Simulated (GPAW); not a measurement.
# O K ELNES/XANES of MnH2O2 (Cm) from DFT, part 3 of 4

How do site, polarisation and core hole shape the O K edge of MnH2O2 (Cm)?

GPAW 26.7.0; X-ray absorption from dipole matrix elements to empty bands, plane-wave PAW LDA+U.

So far. Step 4 (Spectrum without a core hole, O atom 3): Main maxima below 24 eV (height): 3.7 eV (1.42), 7.4 eV (2.25) and 21.9 eV (1.06). 

### 6. Spectrum with FCH, O atom 2

The holes are 5.7 Å apart. In GPAW the data set carries the hole's charge, so charge=0 means a charged cell and charge=-1 a neutral one. The excited electron is left out and a uniform background balances the charge. After the field has converged, empty bands are computed with the density fixed and the dipole matrix elements are summed.

xas.py

```python
import numpy as np
from ase import Atoms
from ase.parallel import parprint, paropen
from gpaw import GPAW, PW, FermiDirac, Mixer, MixerDif, setup_paths
from gpaw.test import gen
setup_paths.insert(0, '.')
gen('O', name='fch1s', xcname='LDA', corehole=(1, 0, 1), write_xml=True)
from gpaw.mpi import world
world.barrier()

atoms = Atoms('Mn3O6H6',
    cell=[[2.86188886, -1.65858663, 4.62648823],
     [-0.00866759, 3.31717326, 4.62648823],
     [-2.87922404, -1.65858663, 4.62648823]],
    scaled_positions=[[0.92031691, 0.00741909, 0.09452127],
     [0.25365024, 0.34075242, 0.4278546],
     [0.58698357, 0.67408575, 0.76118793],
     [0.50881742, 0.26341132, 0.01800522],
     [0.84215076, 0.59674466, 0.35133856],
     [0.17548409, 0.93007799, 0.68467189],
     [0.66388269, 0.08462396, 0.50536523],
     [0.99721603, 0.4179573, 0.83869857],
     [0.33054936, 0.75129063, 0.1720319],
     [0.43804834, 0.19371085, 0.94937336],
     [0.77138167, 0.52704418, 0.28270669],
     [0.104715, 0.86037751, 0.61604002],
     [0.73298578, 0.15430011, 0.57561444],
     [0.06631912, 0.48763345, 0.90894778],
     [0.39965245, 0.82096678, 0.24228111]],
    magmoms=[4.0, 4.0, 4.0, 0.0, 0.0, 0.0, 0.0, 0.0, 0.0, 0.0, 0.0, 0.0, 0.0, 0.0, 0.0],
    pbc=True)
atoms.calc = calc = GPAW(legacy_gpaw=True, mode=PW(500, force_complex_dtype=True), xc='LDA', setups={'Mn': ':d,5', 3: 'fch1s'},
    kpts={'size': (3, 3, 3), 'gamma': True}, occupations=FermiDirac(0.02),
    charge=0, mixer=MixerDif(0.05, 8, 50), maxiter=150,
    convergence={'density': 0.0001, 'eigenstates': 1e-6}, txt='scf.txt')
energy = atoms.get_potential_energy() + calc.get_reference_energy()
ef = calc.get_fermi_level()
out = dict(energy=energy, fermi=ef, forces=atoms.get_forces().tolist(), magmoms=atoms.get_magnetic_moments().tolist())
parprint(f'all-electron energy {energy:.4f} eV, Fermi level {ef:.4f} eV')
ev = np.array([[calc.get_eigenvalues(k, s) for k in range(len(calc.get_ibz_k_points()))] for s in range(calc.get_number_of_spins())])
out['homo'], out['lumo'], out['counts'] = ev[ev < ef].max(), ev[ev > ef].min(), sorted(set((ev < ef).sum((0, 2)).tolist()))
out['filled'] = (ev[:, 0] < ef).sum(1).tolist()

from ase.units import Ha
from gpaw.xas import dipole_matrix_elements
nb = int(calc.get_number_of_electrons() / 2) + 97
top, nb = nb, nb + 8 + nb // 12
nscf = calc.fixed_density(kpts={'size': (3, 3, 3), 'gamma': True}, nbands=nb,
    convergence={'bands': top, 'eigenstates': 5e-3}, maxiter=60, txt='nscf.txt')
cell = atoms.cell.array
ops = [cell.T @ U.T @ np.linalg.inv(cell.T) for U in nscf.wfs.kd.symmetry.op_scc]
filled = [51, 36]  # bands filled in the ground state, by spin
E = np.arange(-6, 34, 0.1)
fwhm = np.interp(E, [4, 25], [0.9, 3.5])
Y, X, zero, highest = 0, 0, 1e9, 1e9
for spin in range(nscf.get_number_of_spins()):
    wfs = nscf.wfs
    mine = wfs.bd.get_slice()  # this rank's bands
    A = dipole_matrix_elements(wfs.setups[3])
    eps = np.zeros((wfs.kd.nibzkpts, nb))
    d = np.zeros((3, A.shape[1], wfs.kd.nibzkpts, nb), complex)
    for kpt in wfs.kpt_u:
        if kpt.s == spin and 3 in kpt.P_ani:
            eps[kpt.k, mine] = kpt.eps_n * Ha
            d[:, :, kpt.k, mine] = (kpt.weight * wfs.nspins / 2) ** 0.5 * np.inner(A, kpt.P_ani[3])
    world.sum(eps)
    world.sum(d)
    T = np.einsum('amkn,bmkn->abkn', d, d.conj()).real
    T = sum(np.einsum('ai,ijkn,bj->abkn', R, T, R) for R in ops) / len(ops)
    empty = np.ones_like(eps, bool) & (np.arange(nb) >= filled[spin])
    zero, highest = min(zero, eps[empty].min()), min(highest, eps[:, top - 1].min())
    lines = [(eps, T, empty)] if spin == 0 else lines + [(eps, T, empty)]
for eps, T, empty in lines:
    f = np.einsum('aakn->akn', T).reshape(3, -1)
    x = eps.ravel() - zero
    w = np.interp(x, E, fwhm) / 2.35482
    g = np.exp(-0.5 * ((E[:, None] - x) / w) ** 2) / (w * (2 * np.pi) ** 0.5)
    Y = Y + (f * empty.ravel()) @ g.T
    X = X + (f * ~empty.ravel()) @ g.T
out.update(E=E.round(2).tolist(), xas=Y.tolist(), xes=X.tolist(), zero=zero, valid=highest - zero, nk=len(eps), nb=nb)
for i in range(0, len(E), 10):
    parprint(f'{E[i]:7.2f}', *(f'{v:10.3e}' for v in Y[:, i]))
import json
with paropen('out.json', 'w') as f:
    json.dump(out, f)
```

Started as:

```console
$ OMP_NUM_THREADS=1 mpirun -n 4 gpaw python xas.py
```

Numbers of over 12 decimals in the logs are rounded to 6 here.

The log of the run:

```text
Input parameters:
  convergence: {density: 0.0001,
                eigenstates: 1e-06}
  kpts: {gamma: True,
         size: (3, 3, 3)}
  maxiter: 150
  mixer: {backend: pulay,
          beta: 0.05,
          method: difference,
          nmaxold: 8,
          weight: 50}
  mode: {ecut: 500.0,
         force_complex_dtype: True,
         name: pw}
  occupations: {fixmagmom: False,
                name: fermi-dirac,
                width: 0.02}
  setups: {3: fch1s,
           Mn: :d,5}

Initialize ...

[... PAW data sets ...]

Reference energy: -106055.971357  # eV

Spin-polarized calculation.
Initial magnetic moment: 12.000000

[... convergence settings ...]
Symmetries present (total): 1
  [... symmetry matrices ...]

27 k-points: 3 x 3 x 3 Monkhorst-Pack grid
14 k-points in the irreducible part of the Brillouin zone
       k-points in crystal coordinates                weights
   0:     0.00000000    0.00000000    0.00000000          1/27
   1:     0.00000000    0.00000000    0.33333333          2/27
   2:     0.00000000    0.33333333   -0.33333333          2/27
   3:     0.00000000    0.33333333    0.00000000          2/27
   4:     0.00000000    0.33333333    0.33333333          2/27
   5:     0.33333333   -0.33333333   -0.33333333          2/27
   6:     0.33333333   -0.33333333    0.00000000          2/27
   7:     0.33333333   -0.33333333    0.33333333          2/27
   8:     0.33333333    0.00000000   -0.33333333          2/27
   9:     0.33333333    0.00000000    0.00000000          2/27
          ...
  13:     0.33333333    0.33333333    0.33333333          2/27

Wave functions: Plane wave expansion
  Cutoff energy: 500.000 eV
  Number of coefficients (min, max): 3332, 3383
  Pulay-stress correction: 0.000000 eV/Ang^3 (de/decut=0.000000)
  Using FFTW library
  Wavefunction extrapolation:
    Improved wavefunction reuse through dual PAW basis

Occupation numbers: Fermi-Dirac:
  width: 0.0200  # eV

Eigensolver
   Davidson(niter=2)

Densities:
  Coarse grid: 30*30*30 grid
  Fine grid: 60*60*60 grid
  Total Charge: 1.000000

Density mixing:
  Method: difference
  Backend: pulay
  Linear mixing parameter: 0.05
  old densities: 8
  Width of damping distribution: 1.1
  Damping of long wavelength oscillations: 50

[... Hamiltonian set-up ...]
Number of atoms: 15
Number of atomic orbitals: 69
Number of bands in calculation: 64
Number of valence electrons: 87
Bands to converge: occupied

... initialized

Initializing position-dependent things.

Density initialized from atomic densities
Creating initial wave functions:
  64 bands from LCAO basis set

              O
           O Mn
           H      O
                H H
        HH      O
              H
             MO
                   Mn
                  O

Atomic positions and initial magnetic moments

Positions:
   0 Mn     2.361632   -1.658587    4.729461    ( 0.0000,  0.0000,  4.0000)
   1 Mn    -0.508924   -0.000000    4.729461    ( 0.0000,  0.0000,  4.0000)
   2 Mn    -0.517592    0.000000    9.355949    ( 0.0000,  0.0000,  4.0000)
   3 O      1.402055    0.000000    3.656008    ( 0.0000,  0.0000,  0.0000)
   4 O      1.393387    0.000000    8.282496    ( 0.0000,  0.0000,  0.0000)
   5 O     -1.477169    1.658587    8.282496    ( 0.0000,  0.0000,  0.0000)
   6 O      0.444165   -1.658587    5.801023    ( 0.0000,  0.0000,  0.0000)
[...]
12 H      0.439063   -1.658587    6.768091    ( 0.0000,  0.0000,  0.0000)
  13 H     -2.431493    0.000000    6.768091    ( 0.0000,  0.0000,  0.0000)
  14 H      0.439063    1.658587    6.768091    ( 0.0000,  0.0000,  0.0000)

Unit cell:
           periodic     x           y           z      points  spacing
  1. axis:    yes    2.861889   -1.658587    4.626488    30     0.1560
  2. axis:    yes   -0.008668    3.317173    4.626488    30     0.1561
[...]
iter:  13  -129.355450c  -5.43  -3.74    +15.0000
iter:  14  -129.355363c  -5.38  -3.71    +15.0000
iter:  15  -129.355368c  -6.08c -4.20c   +15.0000

Converged after 15 iterations.

Dipole moment: (4.637485, 0.700826, -1.910657) |e|*Ang

Total magnetic moment: (0.000000, 0.000000, 15.000002)
Local magnetic moments:
   0 Mn ( 0.000000,  0.000000,  4.553220)
   1 Mn ( 0.000000,  0.000000,  4.553542)
   2 Mn ( 0.000000,  0.000000,  4.553226)
   3 O  ( 0.000000,  0.000000, -0.108517)
   4 O  ( 0.000000,  0.000000,  0.038021)
   5 O  ( 0.000000,  0.000000,  0.038675)
   6 O  ( 0.000000,  0.000000,  0.045025)
   7 O  ( 0.000000,  0.000000,  0.045039)
   8 O  ( 0.000000,  0.000000,  0.045046)
   9 H  ( 0.000000,  0.000000,  0.018625)
  10 H  ( 0.000000,  0.000000,  0.003113)
  11 H  ( 0.000000,  0.000000,  0.003159)
  12 H  ( 0.000000,  0.000000,  0.003266)
  13 H  ( 0.000000,  0.000000,  0.003268)
  14 H  ( 0.000000,  0.000000,  0.003266)

Energy contributions relative to reference atoms: (reference = -106055.971357)

Kinetic:       +116.071141
Potential:     -123.094451
External:        +0.000000
XC:            -122.543349
Entropy (-ST):   -0.000000
Local:           +0.211291
SIC:             +0.000000
--------------------------
Free energy:   -129.355368
Extrapolated:  -129.355368

Spin contamination: 1.394221 electrons
Showing only first 2 kpts
                      Up                     Down
 Kpt  Band  Eigenvalues  Occupancy  Eigenvalues  Occupancy
  0    41      0.48416    1.00000      8.83636    0.00000
  0    42      0.48578    1.00000      8.84015    0.00000
  0    43      0.93109    1.00000      8.99460    0.00000
  0    44      0.93380    1.00000      8.99492    0.00000

  1    41      0.61155    1.00000      8.53151    0.00000
  1    42      0.70289    1.00000      8.75848    0.00000
  1    43      0.88129    1.00000      9.13173    0.00000
  1    44      1.02221    1.00000      9.20347    0.00000

Fermi level: 4.05665

Gap: 1.464 eV
Transition (v -> c):
  (s=0, k=6, n=50, [0.33, -0.33, 0.00]) -> (s=0, k=0, n=51, [0.00, 0.00, 0.00])
Direct/indirect transitions are different
Direct gap: 1.645 eV
Transition at: (s=0, k=0, n=50, [0.00, 0.00, 0.00])

Forces in eV/Ang:
  0 Mn    0.69451   -1.29749    0.92961
  1 Mn   -1.51024    0.02621    0.93656
  2 Mn    0.74569    1.27127    0.93137
  3 O     0.01174    0.00072   -0.75137
  4 O     0.01242   -0.00141    0.89914
  5 O     0.01218    0.00146    0.87222
  6 O    -0.26332    0.16111   -0.99058
[...]
12 H     0.45797    0.06605    0.72734
 13 H    -0.29214    0.36935    0.72785
 14 H    -0.17848   -0.43525    0.72800
Scalar-relativistic atomic LDA calculation for O (Oxygen, Z=8)
Core hole in 1s state (1s occupation: 1.0)
300 radial gridpoints.
|------------------------------------------------|
|------------------------------------------------|
[... the atom generator's iteration count ...]

Energy contributions:
-------------------------
Kinetic:      +54.046737
XC:            -5.876031
Potential:   -102.458324
-------------------------
Total:        -54.287618

state      eigenvalue         ekin         rmax
-----------------------------------------------
1s^1.0 :   -21.731873    30.611423        0.127
2s^2.0 :    -1.594915     4.066245        0.801
2p^4.0 :    -1.067100     3.825706        0.682
-----------------------------------------------
(units: Bohr and Hartree)

Generating PAW setup
Kinetic energy of the core from tauc = 30.636371
Cutoffs:
rc(s)=1.300
rc(p)=1.130
rc(d)=1.170
rc(vbar)=1.300
rc(comp)=1.260
rc(nct)=1.300

Kinetic energy of the core states: 30.611423
Charge: 1.0
Core electrons: 1.0
Valence electrons: 6.0
Pseudo-core charge: 0.000198
Shape function alpha=6.299
Pseudo-electron charge 5.280306
state    eigenvalue         norm
--------------------------------
2s(2) :    -1.594915     1.065643
*s    :    -0.594915
2p(4) :    -1.067100     0.787205
*p    :    -0.067100
*d    :     0.000000
--------------------------------

Diagonalizing with gridspacing h=0.050

state   all-electron     PAW
-------------------------------
2s:      -1.594915    -1.596334
2p:      -1.067100    -1.073375
*d:                   -0.060686
*f:                   -0.013559
-------------------------------
all-electron energy -106185.3267 eV, Fermi level 4.0566 eV
  -6.00  1.628e-64  5.947e-66  5.957e-60
  -5.00  3.664e-48  1.338e-49  1.341e-43
  -4.00  8.774e-35  3.204e-36  3.211e-30
  -3.00  2.239e-24  8.166e-26  8.202e-20
  -2.00  6.146e-17  2.224e-18  2.271e-12
  -1.00  1.953e-12  7.921e-14  7.546e-08
  -0.00  9.191e-09  9.100e-09  4.694e-06
[...]
31.00  8.244e-05  8.243e-05  1.051e-04
  32.00  8.672e-05  8.676e-05  1.185e-04
  33.00  9.018e-05  9.022e-05  1.268e-04
```

The job ended after 84 s (4 MPI ranks of Intel Xeon Platinum 8488C (Sapphire Rapids), shared host; peak memory 0.53 GiB).

The O K spectrum, O atom 2, full core hole (charged cell) (energy from the lowest empty level; intensity scaled to a mean of 1 over the first 20 eV; polarised curves are means over the symmetry-equivalent atoms):

| E (eV) | isotropic | ε ∥ x | ε ∥ z |
| --- | --- | --- | --- |
| -2.0 | 0.00 | 0.00 | 0.00 |
| -1.5 | 0.00 | 0.00 | 0.00 |
| -1.0 | 0.00 | 0.00 | 0.00 |
| -0.5 | 0.00 | 0.00 | 0.01 |
| 0.0 | 0.01 | 0.00 | 0.04 |
| 0.5 | 0.03 | 0.00 | 0.08 |
| 1.0 | 0.23 | 0.06 | 0.56 |
| 1.5 | 0.65 | 0.17 | 1.63 |
| 2.0 | 0.88 | 0.13 | 2.38 |
| 2.5 | 0.92 | 0.22 | 2.32 |
| 3.0 | 1.23 | 1.03 | 1.61 |
| 3.5 | 2.18 | 2.16 | 2.22 |
| 4.0 | 1.84 | 1.56 | 2.40 |
| 4.5 | 1.67 | 0.97 | 3.08 |
| 5.0 | 2.61 | 1.66 | 4.49 |
| 5.5 | 2.73 | 2.17 | 3.85 |
| 6.0 | 2.18 | 1.78 | 2.98 |
| 6.5 | 1.84 | 1.54 | 2.44 |
| 7.0 | 1.61 | 1.50 | 1.85 |
| 7.5 | 1.42 | 1.33 | 1.61 |
| 8.0 | 1.23 | 1.11 | 1.47 |
| 8.5 | 1.04 | 0.90 | 1.31 |
| 9.0 | 0.89 | 0.73 | 1.20 |
| 9.5 | 0.81 | 0.63 | 1.17 |
| 10.0 | 0.79 | 0.60 | 1.17 |
| 10.5 | 0.76 | 0.59 | 1.12 |
| 11.0 | 0.69 | 0.57 | 0.94 |
| 11.5 | 0.63 | 0.60 | 0.70 |
| 12.0 | 0.63 | 0.70 | 0.48 |
| 12.5 | 0.68 | 0.84 | 0.35 |
| 13.0 | 0.71 | 0.93 | 0.29 |
| 13.5 | 0.69 | 0.89 | 0.28 |
| 14.0 | 0.61 | 0.77 | 0.29 |
| 14.5 | 0.53 | 0.63 | 0.33 |
| 15.0 | 0.48 | 0.52 | 0.40 |
| 15.5 | 0.47 | 0.45 | 0.51 |
| 16.0 | 0.50 | 0.42 | 0.66 |
| 16.5 | 0.56 | 0.43 | 0.83 |
| 17.0 | 0.64 | 0.45 | 1.00 |
| 17.5 | 0.71 | 0.48 | 1.16 |
| 18.0 | 0.77 | 0.50 | 1.31 |
| 18.5 | 0.82 | 0.51 | 1.42 |
| 19.0 | 0.86 | 0.54 | 1.49 |
| 19.5 | 0.91 | 0.60 | 1.52 |
| 20.0 | 0.95 | 0.68 | 1.50 |
| 20.5 | 1.00 | 0.78 | 1.43 |
| 21.0 | 1.03 | 0.89 | 1.30 |
| 21.5 | 1.04 | 0.98 | 1.15 |
| 22.0 | 1.03 | 1.05 | 0.97 |
| 22.5 | 1.00 | 1.10 | 0.81 |
| 23.0 | 0.97 | 1.12 | 0.66 |
| 23.5 | 0.93 | 1.12 | 0.55 |
| 24.0 | 0.90 | 1.11 | 0.47 |
| 24.5 | 0.87 | 1.09 | 0.42 |
| 25.0 | 0.85 | 1.07 | 0.40 |
| 25.5 | 0.84 | 1.05 | 0.41 |
| 26.0 | 0.83 | 1.03 | 0.44 |
| 26.5 | 0.83 | 0.99 | 0.49 |
| 27.0 | 0.81 | 0.95 | 0.55 |
| 27.5 | 0.79 | 0.88 | 0.60 |
| 28.0 | 0.76 | 0.81 | 0.65 |
| 28.5 | 0.72 | 0.74 | 0.68 |
| 29.0 | 0.69 | 0.68 | 0.70 |
| 29.5 | 0.66 | 0.64 | 0.71 |
| 30.0 | 0.65 | 0.62 | 0.73 |
| 30.5 | 0.66 | 0.61 | 0.75 |
| 31.0 | 0.68 | 0.62 | 0.79 |
| 31.5 | 0.71 | 0.64 | 0.84 |
| 32.0 | 0.73 | 0.65 | 0.89 |

Main maxima below 24 eV (height): 3.6 eV (2.25), 5.3 eV (2.83), 13.1 eV (0.72) and 21.5 eV (1.04). 

The hole costs E(hole) − E(ground) = 521.80 eV, and the lowest empty level of the hole cell on the spectrum's mesh lies at 4.66 eV, which puts the zero at 526.46 eV.

### 7. Spectrum with FCH, O atom 3

The holes are 5.7 Å apart. The excited electron is left out and a uniform background balances the charge. After the field has converged, empty bands are computed with the density fixed and the dipole matrix elements are summed.

Edit xas.py of step 6 so:

```diff
@@ -31,3 +31,3 @@
     pbc=True)
-atoms.calc = calc = GPAW(legacy_gpaw=True, mode=PW(500, force_complex_dtype=True), xc='LDA', setups={'Mn': ':d,5', 3: 'fch1s'},
+atoms.calc = calc = GPAW(legacy_gpaw=True, mode=PW(500, force_complex_dtype=True), xc='LDA', setups={'Mn': ':d,5', 6: 'fch1s'},
     kpts={'size': (3, 3, 3), 'gamma': True}, occupations=FermiDirac(0.02),
@@ -58,3 +58,3 @@
     mine = wfs.bd.get_slice()  # this rank's bands
-    A = dipole_matrix_elements(wfs.setups[3])
+    A = dipole_matrix_elements(wfs.setups[6])
     eps = np.zeros((wfs.kd.nibzkpts, nb))
@@ -62,5 +62,5 @@
     for kpt in wfs.kpt_u:
-        if kpt.s == spin and 3 in kpt.P_ani:
+        if kpt.s == spin and 6 in kpt.P_ani:
             eps[kpt.k, mine] = kpt.eps_n * Ha
-            d[:, :, kpt.k, mine] = (kpt.weight * wfs.nspins / 2) ** 0.5 * np.inner(A, kpt.P_ani[3])
+            d[:, :, kpt.k, mine] = (kpt.weight * wfs.nspins / 2) ** 0.5 * np.inner(A, kpt.P_ani[6])
     world.sum(eps)
```

The log of the run:

```text
Input parameters:
  convergence: {density: 0.0001,
                eigenstates: 1e-06}
  kpts: {gamma: True,
         size: (3, 3, 3)}
  maxiter: 150
  mixer: {backend: pulay,
          beta: 0.05,
          method: difference,
          nmaxold: 8,
          weight: 50}
  mode: {ecut: 500.0,
         force_complex_dtype: True,
         name: pw}
  occupations: {fixmagmom: False,
                name: fermi-dirac,
[...]
2s:      -1.594915    -1.596334
2p:      -1.067100    -1.073375
*d:                   -0.060686
*f:                   -0.013559
-------------------------------
all-electron energy -106185.3211 eV, Fermi level 4.0563 eV
  -6.00  7.562e-65  5.588e-67  5.923e-60
  -5.00  1.702e-48  1.258e-50  1.333e-43
  -4.00  4.076e-35  3.012e-37  3.192e-30
  -3.00  1.041e-24  7.698e-27  8.154e-20
[...]
32.00  8.656e-05  8.697e-05  1.185e-04
  33.00  9.000e-05  9.043e-05  1.268e-04
[key lines of the parts left out:]
Converged after 15 iterations.
Dipole moment: (4.764185, 0.665185, -1.058907) |e|*Ang
Free energy:   -129.349731
Fermi level: 4.05634
```

It took 83 s on 4 MPI ranks; peak memory 0.53 GiB; 5.5 min of CPU time.

The O K spectrum, O atom 3, full core hole (charged cell) (energy from the lowest empty level; intensity scaled to a mean of 1 over the first 20 eV; polarised curves are means over the symmetry-equivalent atoms):

| E (eV) | isotropic | ε ∥ x | ε ∥ z |
| --- | --- | --- | --- |
| -2.0 | 0.00 | 0.00 | 0.00 |
| -1.0 | 0.00 | 0.00 | 0.00 |
| 0.0 | 0.01 | 0.00 | 0.04 |
| 1.0 | 0.23 | 0.06 | 0.56 |
| 2.0 | 0.88 | 0.13 | 2.37 |
| 3.0 | 1.23 | 1.03 | 1.61 |
| 4.0 | 1.84 | 1.56 | 2.40 |
| 5.0 | 2.61 | 1.66 | 4.49 |
| 6.0 | 2.18 | 1.78 | 2.98 |
| 7.0 | 1.61 | 1.50 | 1.85 |
| 8.0 | 1.23 | 1.11 | 1.47 |
| 9.0 | 0.88 | 0.73 | 1.20 |
| 10.0 | 0.79 | 0.60 | 1.17 |
| 11.0 | 0.69 | 0.57 | 0.94 |
| 12.0 | 0.63 | 0.70 | 0.48 |
| 13.0 | 0.72 | 0.93 | 0.29 |
| 14.0 | 0.61 | 0.77 | 0.29 |
| 15.0 | 0.48 | 0.52 | 0.40 |
| 16.0 | 0.50 | 0.43 | 0.66 |
| 17.0 | 0.64 | 0.45 | 1.00 |
| 18.0 | 0.77 | 0.49 | 1.31 |
| 19.0 | 0.86 | 0.54 | 1.49 |
| 20.0 | 0.96 | 0.68 | 1.50 |
| 21.0 | 1.03 | 0.89 | 1.30 |
| 22.0 | 1.03 | 1.05 | 0.97 |
| 23.0 | 0.97 | 1.12 | 0.66 |
| 24.0 | 0.89 | 1.11 | 0.47 |
| 25.0 | 0.85 | 1.07 | 0.40 |
| 26.0 | 0.83 | 1.03 | 0.44 |
| 27.0 | 0.81 | 0.95 | 0.55 |
| 28.0 | 0.76 | 0.81 | 0.65 |
| 29.0 | 0.69 | 0.68 | 0.70 |
| 30.0 | 0.65 | 0.62 | 0.73 |
| 31.0 | 0.68 | 0.62 | 0.79 |
| 32.0 | 0.73 | 0.65 | 0.89 |

Main maxima below 24 eV (height): 3.6 eV (2.25), 5.3 eV (2.84), 13.1 eV (0.72) and 21.5 eV (1.04). 

The hole costs E(hole) − E(ground) = 521.81 eV, and the lowest empty level of the hole cell on the spectrum's mesh lies at 4.65 eV, which puts the zero at 526.46 eV.

[end of part 3 of 4]

[Banner, clock and machine lines of the logs are left out without a mark of their own.]

[Logs are printed without paths, hosts, clocks, repeated set-up lines and the standing remarks that a program may print on its own settings, such as how far it seeks lower states.]

[Hosts, paths, dates, database ids (printed as entryN), source tags and the programs' standing remarks are cut or masked in the printed files.]

[Lists of maxima count a maximum above −3 eV only where it reaches 4 % of the highest in the window and stands out from its surroundings by 2 % of it (1.5 % where it reaches 55 %); shoulders and weaker maxima are passed over, and of the rest the first, up to two pre-edge ones and the few strongest are named.]
